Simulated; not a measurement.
## NaI (Fm-3m): heat capacity C_V against temperature, fitted and tested on a withheld row

System: NaI (Fm-3m), 1 Na and 1 I in the cell. Cell as run: a = 4.616, b = 4.616, c = 4.616 Å, angles 60.0, 60.0, 60.0°, 2 atoms. From the study “Lattice dynamics of NaI (Fm-3m)”.

Method: DFT PBE, scalar-relativistic, plane waves, PAW. Settings shared by all rows: cutoff 420 eV, 8×8×8 k-mesh, 4×4×4 q-mesh, fixed occupations. Without the field, the optical modes at Γ form one degenerate level at 103 cm⁻¹. With the macroscopic field of the longitudinal modes the top of the zone-centre spectrum lies at 163 cm⁻¹, against 103 cm⁻¹ without it. Spin-orbit coupling is left out, which can matter for the heavy elements here. These are harmonic frequencies at zero temperature: anharmonic shifts, linewidths and thermal expansion are left out.

Harmonic thermodynamic functions per atom, from the density of states. Interpolated from a 4×4×4 q mesh.

Results; the value marked ? is withheld:

| temperature (K) | heat capacity C_V (J/mol-atom/K) |
| --- | --- |
| 0 | 0.00 |
| 50 | 15.84 |
| 100 | 21.82 |
| 200 | ? |
| 300 | 24.55 |
| 400 | 24.72 |
| 500 | 24.80 |
| 600 | 24.84 |
| 700 | 24.87 |
| 800 | 24.88 |
| 900 | 24.90 |
| 1000 | 24.90 |

**Question.** What heat capacity C_V should the row at temperature = 200 K hold? Fit a suitable law to the other rows.

**Law.** At high temperature the harmonic heat capacity approaches 3R as C_V = 3R (1 − Θ²/20T² + b/T⁴), a parabola in 1/T², with Θ the second-moment Debye temperature. Only rows above 0.85 × 3R are used. In symbols, C_V = c0 + c1 w + c2 w², w = 10⁴/T², with heat capacity C_V in J/mol-atom/K.

**Fit.** Least squares on 9 rows gives c0 = 24.9392, c1 = -3.5419 and c2 = 0.42274.

```
temperature (K)         w  computed     fit  computed − fit
            100         1     21.82  21.820           0.000
            300   0.11111     24.55  24.551          -0.001
            400    0.0625     24.72  24.719           0.001
            500      0.04     24.80  24.798           0.002
            600  0.027778     24.84  24.841          -0.001
            700  0.020408     24.87  24.867           0.003
            800  0.015625     24.88  24.884          -0.004
            900  0.012346     24.90  24.896           0.004
           1000      0.01     24.90  24.904          -0.004
```

The intercept, 24.94, stands against 3R = 24.94 J/(mol K). From the linear term, Θ = √(−20 × 10⁴ c1 / c0) = 169 K.

**Prediction.** At temperature = 200 K, w = 0.25, so the law predicts 24.080 J/mol-atom/K. The computed value is 24.08 J/mol-atom/K, within one unit of its last digit of the prediction. The row lies between fitted rows, so this is an interpolation. The miss is of the size of the rounding of the printed values.

Cost of the run (DFPT phonons, PBE, NaI, 2 atoms, k-mesh 8×8×8, cutoff 420 eV, q-mesh 4×4×4): 1.7 min of wall time on 4 threads of Arm Neoverse V2, shared host.

[Logs are printed without paths, hosts, clocks, repeated set-up lines and the standing remarks that a program may print on its own settings, such as how far it seeks lower states.]

[Hosts, paths, dates, database ids (printed as entryN), source tags and the programs' standing remarks are cut or masked in the printed files.]
